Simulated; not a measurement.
# Simulated XPS, UPS and emission spectra of CsClO3, part 2 of 3

What would valence photoemission of CsClO3 look like, and what sets its shape?

DFT, r2SCAN, plane-wave PAW, default files, scalar-relativistic (the session's first sound run).

So far: The structure; Self-consistent run, DOS and bands.

### Step 2. Self-consistent run, DOS and bands (continued)

Electrostatic potential energy in the ac plane of the conventional cell at fractional y = 0.000, with atoms of Cs and Cl within 0.2 Å of it. With pseudopotentials it is smooth inside the atoms' cores, unlike the true potential.

Ten even steps from '_' (-28 eV) to '@' (10 eV), each cell a mean:
```
--::::**%%@@@@@@@@@@@@@@@@@@%%==::--
::::==##@@@@@@@@@@@@@@@@@@@@%%**--::
==++##%%@@@@@@@@@@@@@@@@@@@@@@%%**==
##%%%%@@@@@@@@@@@@@@@@@@@@@@@@@@%%%%
@@@@@@@@@@@@@@@@@@@@@@@@@@@@@@@@@@@@
@@@@@@@@@@@@@@@@@@@@@@@@@@@@@@@@@@@@
@@@@@@@@@@@@@@@@@@@@@@@@@@@@@@@@@@@@
@@@@@@@@@@@@@@@@@@@@@@@@@@@@@@@@@@@@
@@@@@@@@@@@@@@@@@@@@@@@@@@@@@@@@@@@@
**##%%@@@@@@@@@@@@@@@@@@@@@@@@@@%%##
__::**@@@@@@@@@@@@@@@@@@@@@@@@%%==__
____--%%@@@@@@@@@@@@@@@@@@@@@@**____
____--##@@@@@@@@@@@@@@@@@@@@%%++____
__..++++%%@@@@@@@@@@@@@@@@@@**++--__
==**####@@@@@@@@@@@@@@@@@@@@%%####++
%%%%@@@@@@@@@@@@@@@@@@@@@@@@@@@@@@%%
@@@@@@@@@@@@@@@@@@@@@@@@@@@@@@@@@@@@
@@@@@@@@@@@@@@@@@@@@@@@@@@@@@@@@@@@@
%%%%@@@@@@@@@@@@@@@@@@@@@@@@@@@@@@%%
**##%%@@@@@@@@@@%%%%@@@@@@@@@@%%##**
::--**%%@@@@@@@@==::**@@@@@@%%##==::
::::--##@@@@@@%%::__++@@@@@@%%++::::
--::::**%%@@@@@@**++%%@@@@@@##==::--
```
Columns run along a (6.4 Å; values clipped at the 3rd and 97th percentile), rows up along c (8.3 Å), edges of the conventional cell, whose origin can differ from the input's. Atoms in or near the plane, at fractional coordinates: Cs at (0.00, 0.00), Cl at (0.00, 0.47).

Valence density in the ac plane of the conventional cell at fractional y = 0.000, with atoms of Cs and Cl within 0.2 Å of it. It is the smooth field of the valence electrons, not physical close to the nuclei.

Ten even steps from '_' (0.0 e/Å³) to '@' (2.6 e/Å³), each cell a mean:
```
..----..________....__________::==::
----::________________________..--==
::::..__________________________..::
____________________________________
____________________________________
____________________________________
____________________________________
____________________________________
____________________________________
--::____________________________..::
##++..________________________..--**
--++--..____________________..::++==
::**++--::________________..::==**==
==++====--..______________::====++++
::::::--::________________..::--::::
____....____________________....____
____________________________________
____________________________________
____________________________________
....__________..::::..____________..
----..________::**%%==..______..::--
------..______::%%@@==..______::----
__::--..______..==++::________::--..
```
Columns run along a (6.4 Å), rows up along c (8.3 Å), edges of the conventional cell, whose origin can differ from the input's. Atoms in or near the plane, at fractional coordinates: Cs at (0.00, 0.00), Cl at (0.00, 0.47).

Recipe: projected DOS times atomic cross section and asymmetry factor (linear light, 0° from the polarisation), occupied states only, Fermi edge at 300 K, a Lorentzian width of 0.05 eV growing by 0.03 eV per eV of binding energy, and a resolution of 0.15 eV. Curves are cut 10 eV under the photon energy, above any shell that the free atom's threshold puts out of reach, or at the lower edge of the window: 27 eV at 60 eV, 27 eV at 1486.7 eV, 27 eV at 5950 eV and 27 eV at 9251.7 eV. A star in tables and legends marks shells that hold the states left over by the projection (1.5 % of the filled ones), a stand-in for orbitals that the files don't project on. Matrix elements of the solid and inelastic losses aren't modelled, nor non-dipole terms, which matter above 3 keV.

Share of each shell in the spectrum's area (%), by photon energy:

| shell | 60 eV | 1486.7 eV | 5950 eV | 9251.7 eV |
| --- | --- | --- | --- | --- |
| Cs 5s | 0.9 | 14.4 | 27.7 | 34.4 |
| Cs 5p | 2.1 | 35.5 | 44.9 | 42.5 |
| Cl 3s | 2.2 | 11.2 | 10.4 | 9.7 |
| Cl 3p | 2.6 | 5.6 | 1.1 | 0.6 |
| O 2s | 15.7 | 30.3 | 15.3 | 12.1 |
| O 2p | 76.5 | 2.8 | 0.3 | 0.1 |

Cross sections used, in Mb an electron:

| shell | 60 eV | 1486.7 eV | 5950 eV | 9251.7 eV |
| --- | --- | --- | --- | --- |
| Cs 5s | 0.069 | 0.0013 | 9.3e-5 | 3.8e-5 |
| Cs 5p | 0.10 | 0.0011 | 6.0e-5 | 1.9e-5 |
| Cl 3s | 0.20 | 0.0012 | 4.5e-5 | 1.4e-5 |
| Cl 3p | 0.18 | 3.8e-4 | 4.0e-6 | 8.2e-7 |
| O 2s | 0.41 | 9.4e-4 | 1.8e-5 | 4.8e-6 |
| O 2p | 0.89 | 6.3e-5 | 3.1e-7 | 5.3e-8 |

At this level the gap is 5.89 eV on the path.

### Step 3. With spin–orbit coupling

This step: DFT, r2SCAN, plane-wave PAW, default files, with spin-orbit coupling.

Spin–orbit coupling splits and shifts levels of heavy atoms, so the bands are solved again with spinors.

The input, input.yaml:

```yaml
crystal:
  lattice:
    - [3.212, 1.8544490646, 2.7513333333]
    - [-3.212, 1.8544490646, 2.7513333333]
    - [0.0, -3.7088981293, 2.7513333333]
  atoms:
    - { symbol: Cs, position: [0.0, 0.0, 0.0] }
    - { symbol: Cl, position: [0.4652, 0.4652, 0.4652] }
    - { symbol: O, position: [0.1505, 0.5216, 0.5216] }
    - { symbol: O, position: [0.5216, 0.5216, 0.1505] }
    - { symbol: O, position: [0.5216, 0.1505, 0.5216] }
kpoints:
  mp_grid: { grid: [6, 6, 6] }
  band_path:
    path:
      - [[0.0, 0.0, 0.0], [0.5, 0.5, 0.5], [0.530466, 0.469534, 0.5]]
      - [[0.5, -0.469534, 0.469534], [0.5, 0.0, 0.0], [0.0, 0.0, 0.0], [0.484767, -0.484767, 0.0]]
      - [[0.515233, 0.0, 0.484767], [0.5, 0.0, 0.5], [0.0, 0.0, 0.0]]
    npoints: 12
scf:
  occupations: { method: fermi_dirac, width: 0.02 }
  n_extra_bands: 28
hamiltonian:
  xc: r2scan
  pseudopotentials: { kind: paw_fr }
output:
  forces: true
  stress: true
  dos:
    projected: true
    de: 0.05
    e_range: [-30, 12]
    nscf_kmesh: { grid: [10, 10, 10] }
    method: { smearing: { sigma: 0.08, scheme: gaussian } }
  fatbands: true
magnetization:
  noncollinear: true
  spin_orbit: true
```

Started as:

```
$ dft run input.yaml --threads 2 --pin off --max-ram 4096MiB --backend cpu --events-out ev --progress --plain --runs-dir out
```

Numbers of over 12 decimals in the logs are rounded to 6 here.

Log:

```text
[...]
non-collinear run that drives no moment, with spin-orbit: no starting moment large enough to seed its density (crystal.atoms[].spin), no starting occupations that ask for one, no magnetisation constraint and no magnetic field, so the semilocal B_xc is pinned to zero
Crystal: 5 atoms, lattice volume = 98.330 Å³
Basis set: ecut = 500 eV, 2513 PW (Γ), exchange–correlation on 144×144×144 points (64 copies of the dense FFT grid, shifted against one another)
Bands: 62, of which v1, the nominal top of the filled ones, is band 34 counted from 1 (33 counted from 0)
Symmetry: 6 space group operations + 6 with time reversal
[...]
k-points: 32 of 216 (time reversal used)
Projection manifold: j_resolved (fully-relativistic pseudo-atomic orbitals)
[...]
SCF iter   1: F=—  HF=-8463.291066 eV  |F-HF|=—  |Δ(HF+E_count)|=         —  Δρ=9.69e-2  dr2=1.50e1  dr2_τ=1.83e-1  dr2_m=0.00e0 (ungated)  ethr=3.10e-3  |M|=0.00e0 ∫|m|=0.00e0 μB  |m|>n=0.0e0 m-floor=0.0e0 τ_xc=0.0e0  β_m=0.30  ⟨swp⟩=7.4  Hψ=10933  notcnv=0  defer=336
[...]
spin=Noncollinear: Resta preconditioning applied to the charge; magnetization (m_x, m_y, m_z) channels mix plain (no charge-response kernel on spin).
SCF iter   2: F=—  HF=-8459.826609 eV  |F-HF|=—  |Δ(HF+E_count)|=    3.46e0  Δρ=5.44e-2  dr2=4.79e0  dr2_τ=2.71e-2  dr2_m=0.00e0 (ungated)  ethr=3.10e-3  |M|=0.00e0 ∫|m|=0.00e0 μB  |m|>n=0.0e0 m-floor=0.0e0 τ_xc=0.0e0  β_m=0.47  ⟨swp⟩=3.0  Hψ=3751  notcnv=0  defer=712
[...]
SCF iter   9: F=-8458.233811 eV  HF=-8458.233811 eV  |F-HF|=2.08e-9  |Δ(HF+E_count)|=   3.96e-8  Δρ=2.59e-6  dr2=1.00e-8  dr2_τ=2.45e-10  dr2_m=0.00e0 (ungated)  ethr=2.94e-10  |M|=0.00e0 ∫|m|=0.00e0 μB  |m|>n=0.0e0 m-floor=0.0e0 τ_xc=0.0e0  ⟨swp⟩=16.3  Hψ=15064  notcnv=0
SCF 1 converged in 9 iterations: F = -8458.233811 eV  dr2 = 1.00e-8
[...]
NSCF: frozen V_eff on 87 k-points
[...]
SCF converged after 9 iterations
Magnetization: |M| = 0.0000 μB,  M = (+0.0000, +0.0000, +0.0000) μB
Absolute magnetization: 0.0000 μB (∫|m|)
  site 0: m = (+0.0000, +0.0000, +0.0000) μB, |m| = 0.0000 μB  (R = 1.33 Å)
  site 1: m = (+0.0000, +0.0000, +0.0000) μB, |m| = 0.0000 μB  (R = 0.61 Å)
  site 2: m = (+0.0000, +0.0000, +0.0000) μB, |m| = 0.0000 μB  (R = 0.61 Å)
  site 3: m = (+0.0000, +0.0000, +0.0000) μB, |m| = 0.0000 μB  (R = 0.61 Å)
  site 4: m = (+0.0000, +0.0000, +0.0000) μB, |m| = 0.0000 μB  (R = 0.61 Å)
Free energy (F): -8458.233811 eV
[...]
Internal energy: -8458.233811 eV  (E = F + TS)
E sigma→0 (E₀):  -8458.233811 eV
Fermi energy:    5.798633 eV
[...]
--- Forces (eV/Å), atoms counted from 1 ---
  atom   1  Cs     0.00000000    -0.00000000     0.01124492
  atom   2  Cl     0.00000000    -0.00000000     0.73409041
  atom   3  O     -0.33301885    -0.19226852    -0.24841863
  atom   4  O     -0.00000000     0.38453705    -0.24841863
  atom   5  O      0.33301885    -0.19226852    -0.24841863
  max |Σ_I F_I| component: 7.94e-5 eV/Å
--- Stress (GPa, compression-positive) ---
        1.293074       0.000000      -0.000000
       -0.000000       1.293074       0.000000
       -0.000000       0.000000       0.589717
  P = ⅓ Tr σ = 1.0586 GPa (10.586 kbar)
--- Band table (eV; the first three rows and the last of 32) ---
  k-point 0: bands = [... 30 lower, 2.1788, 2.1788, 2.4032, 2.4032, 9.6107, 9.6107, 10.0942, 10.0942, ... 24 higher]
  k-point 1: bands = [... 30 lower, 2.1798, 2.1807, 2.4505, 2.4655, 9.7399, 9.7657, 10.1721, 10.1735, ... 24 higher]
  k-point 2: bands = [... 30 lower, 2.1787, 2.1795, 2.5165, 2.5287, 9.5490, 9.5673, 10.3226, 10.3228, ... 24 higher]
  k-point 31: bands = [... 30 lower, 2.4468, 2.4468, 2.8582, 2.8582, 8.7325, 8.7325, 8.7678, 8.7678, ... 24 higher]
```

It took 10 min on 2 threads of Arm Neoverse N1, shared host; peak memory 1.2 GiB.

This step gave:

| Property | Result |
| --- | --- |
| free energy | -8458.2338 eV |
| Fermi energy | 5.799 eV |
| pressure | 1.059 GPa |
| gap on the k-mesh | 5.874 eV |
| gap on the path | 5.873 eV |
| least direct gap on the path | 5.874 eV |
| valence top on path | 9.00e-4 eV |

The electronic bands at the labelled points (eV, zero at the valence-band maximum; v1 is the highest filled band, c1 the lowest empty one):

| point | v4 | v3 | v2 | v1 | c1 | c2 | c3 | c4 |
| --- | --- | --- | --- | --- | --- | --- | --- | --- |
| Γ | -0.68 | -0.68 | -0.46 | -0.46 | 6.75 | 6.75 | 7.24 | 7.24 |
| halfway | -0.55 | -0.55 | -0.34 | -0.34 | 6.70 | 6.70 | 6.74 | 6.75 |
| T | -0.41 | -0.41 | 0.00 | 0.00 | 5.87 | 5.87 | 5.91 | 5.91 |
| halfway | -0.41 | -0.41 | 0.00 | 0.00 | 5.88 | 5.88 | 5.91 | 5.91 |
| H2 | -0.41 | -0.41 | -0.01 | 0.00 | 5.88 | 5.88 | 5.92 | 5.92 |
| jump to H0 | -0.41 | -0.41 | -0.01 | 0.00 | 5.88 | 5.88 | 5.92 | 5.92 |
| halfway | -0.55 | -0.55 | -0.16 | -0.14 | 6.24 | 6.25 | 6.60 | 6.62 |
| L | -0.68 | -0.68 | -0.32 | -0.32 | 6.50 | 6.50 | 7.53 | 7.53 |
| halfway | -0.68 | -0.68 | -0.37 | -0.35 | 6.84 | 6.87 | 7.39 | 7.39 |
| Γ | -0.68 | -0.68 | -0.46 | -0.46 | 6.75 | 6.75 | 7.24 | 7.24 |
| halfway | -0.66 | -0.66 | -0.29 | -0.27 | 6.75 | 6.78 | 7.24 | 7.26 |
| S0 | -0.51 | -0.51 | -0.22 | -0.22 | 6.23 | 6.24 | 6.28 | 6.29 |
| jump to S2 | -0.51 | -0.51 | -0.22 | -0.22 | 6.23 | 6.24 | 6.28 | 6.29 |
| halfway | -0.51 | -0.51 | -0.22 | -0.22 | 6.23 | 6.24 | 6.28 | 6.29 |
| F | -0.51 | -0.51 | -0.22 | -0.22 | 6.24 | 6.24 | 6.28 | 6.28 |
| halfway | -0.61 | -0.61 | -0.33 | -0.31 | 6.76 | 6.77 | 6.89 | 6.89 |
| Γ | -0.68 | -0.68 | -0.46 | -0.46 | 6.75 | 6.75 | 7.24 | 7.24 |

Of the projections kept (Cs s, Cs p, Cl s, Cl p, O s, O p, not projected), the largest for each band there; the rest of the weight can lie on other orbitals:

| point | v4 | v3 | v2 | v1 | c1 | c2 | c3 | c4 |
| --- | --- | --- | --- | --- | --- | --- | --- | --- |
| Γ | O p 0.99 | O p 0.99 | O p 0.73 | O p 0.73 | Cs s 0.57 | Cs s 0.57 | not projected 0.89 | not projected 0.89 |
| T | O p 1.00 | O p 1.00 | O p 0.69 | O p 0.69 | Cl p 0.44 | Cl p 0.44 | Cl p 0.44 | Cl p 0.44 |
| H2 | O p 0.99 | O p 0.99 | O p 0.69 | O p 0.69 | Cl p 0.44 | Cl p 0.44 | Cl p 0.44 | Cl p 0.44 |
| H0 | O p 0.99 | O p 0.99 | O p 0.69 | O p 0.69 | Cl p 0.44 | Cl p 0.44 | Cl p 0.44 | Cl p 0.44 |
| L | O p 0.98 | O p 0.98 | O p 0.72 | O p 0.72 | Cl p 0.37 | Cl p 0.37 | not projected 0.45 | not projected 0.45 |
| Γ | O p 0.99 | O p 0.99 | O p 0.73 | O p 0.73 | Cs s 0.57 | Cs s 0.57 | not projected 0.89 | not projected 0.89 |

Maxima picked by a test of local sharpness, so broad peaks and shoulders can be missing; peaks within 0.45 eV of a curve's cut are left out. Valence peaks, by row:

| photon energy (eV) | binding energy (eV) | height (% of the maximum within 13 eV) | main shell | its share (%) |
| --- | --- | --- | --- | --- |
| 60 | 25.55 | 29.08 | O 2s | 44.61 |
| 60 | 20.3 | 57.98 | O 2s | 82.23 |
| 60 | 19.5 | 7.57 | Cs 5s | 70.42 |
| 60 | 11.3 | 26.85 | O 2s | 49.71 |
| 60 | 7.503 | 26.63 | O 2p | 75.04 |
| 60 | 6.803 | 57.32 | O 2p | 75.51 |
| 60 | 5.503 | 14.65 | O 2p | 48.7 |
| 60 | 2.803 | 88.98 | O 2p | 99.78 |
| 60 | 1.503 | 100 | O 2p | 99.56 |
| 60 | 0.5526 | 66.43 | O 2p | 99.17 |
| 1487 | 25.55 | 61.45 | Cl 3s | 60.52 |
| 1487 | 20.3 | 97.67 | O 2s | 87.42 |
| 1487 | 19.45 | 82.98 | Cs 5s | 96.33 |
| 1487 | 11.3 | 43.77 | O 2s | 54.61 |
| 1487 | 7.503 | 33.33 | Cs 5p | 67.56 |
| 1487 | 7.053 | 50.43 | Cs 5p | 63.21 |
| 1487 | 5.503 | 100 | Cs 5p | 97.11 |
| 1487 | 1.503 | 4.65 | O 2p | 72.32 |
| 1487 | 0.2526 | 9.517 | Cl 3s | 56.69 |
| 8048 | 25.55 | 36.27 | Cl 3s | 76.08 |
| 8048 | 20.3 | 37.5 | O 2s | 81.58 |
| 8048 | 19.45 | 149.1 | Cs 5s | 99.21 |
| 8048 | 11.25 | 22.35 | Cl 3s | 58.16 |
| 8048 | 7.503 | 25.72 | Cs 5p | 89.35 |
| 8048 | 7.103 | 37.93 | Cs 5p | 87.88 |
| 8048 | 5.503 | 100 | Cs 5p | 99.11 |
| 8048 | 0.2526 | 4.711 | Cl 3s | 84.99 |

Spectra as before, but with a recipe of its own (widths, and in some runs the light), which changes peak heights and what is resolved: Gaussian 0.15 eV, Lorentzian 0.2 eV plus 0 times the binding energy, linear light, analyser at 0°, Fermi edge at 300 K; some photon energies differ too.

Side by side:

| quantity | this run | base run | difference |
| --- | --- | --- | --- |
| gap on the path (eV) | 5.8733 | 5.8938 | -0.0205 |
| least direct gap on the path (eV) | 5.8739 | 5.8938 | -0.0199 |
| gap on the k-mesh (eV) | 5.8742 | 5.8938 | -0.0196 |

(Part 2 of 3 ends here.)

[Logs are printed without paths, hosts, clocks, repeated set-up lines and the standing remarks that a program may print on its own settings, such as how far it seeks lower states.]

[Hosts, paths, dates, database ids (printed as entryN), source tags and the programs' standing remarks are cut or masked in the printed files.]

[Maps of the electrostatic potential energy from the program leave out the sawtooth potential of an applied field or a dipole correction, so their vacuum need not be flat; work functions include it.]

[Peak lists hold at most the 14 tallest peaks of each spectrum; further lines can be left out.]
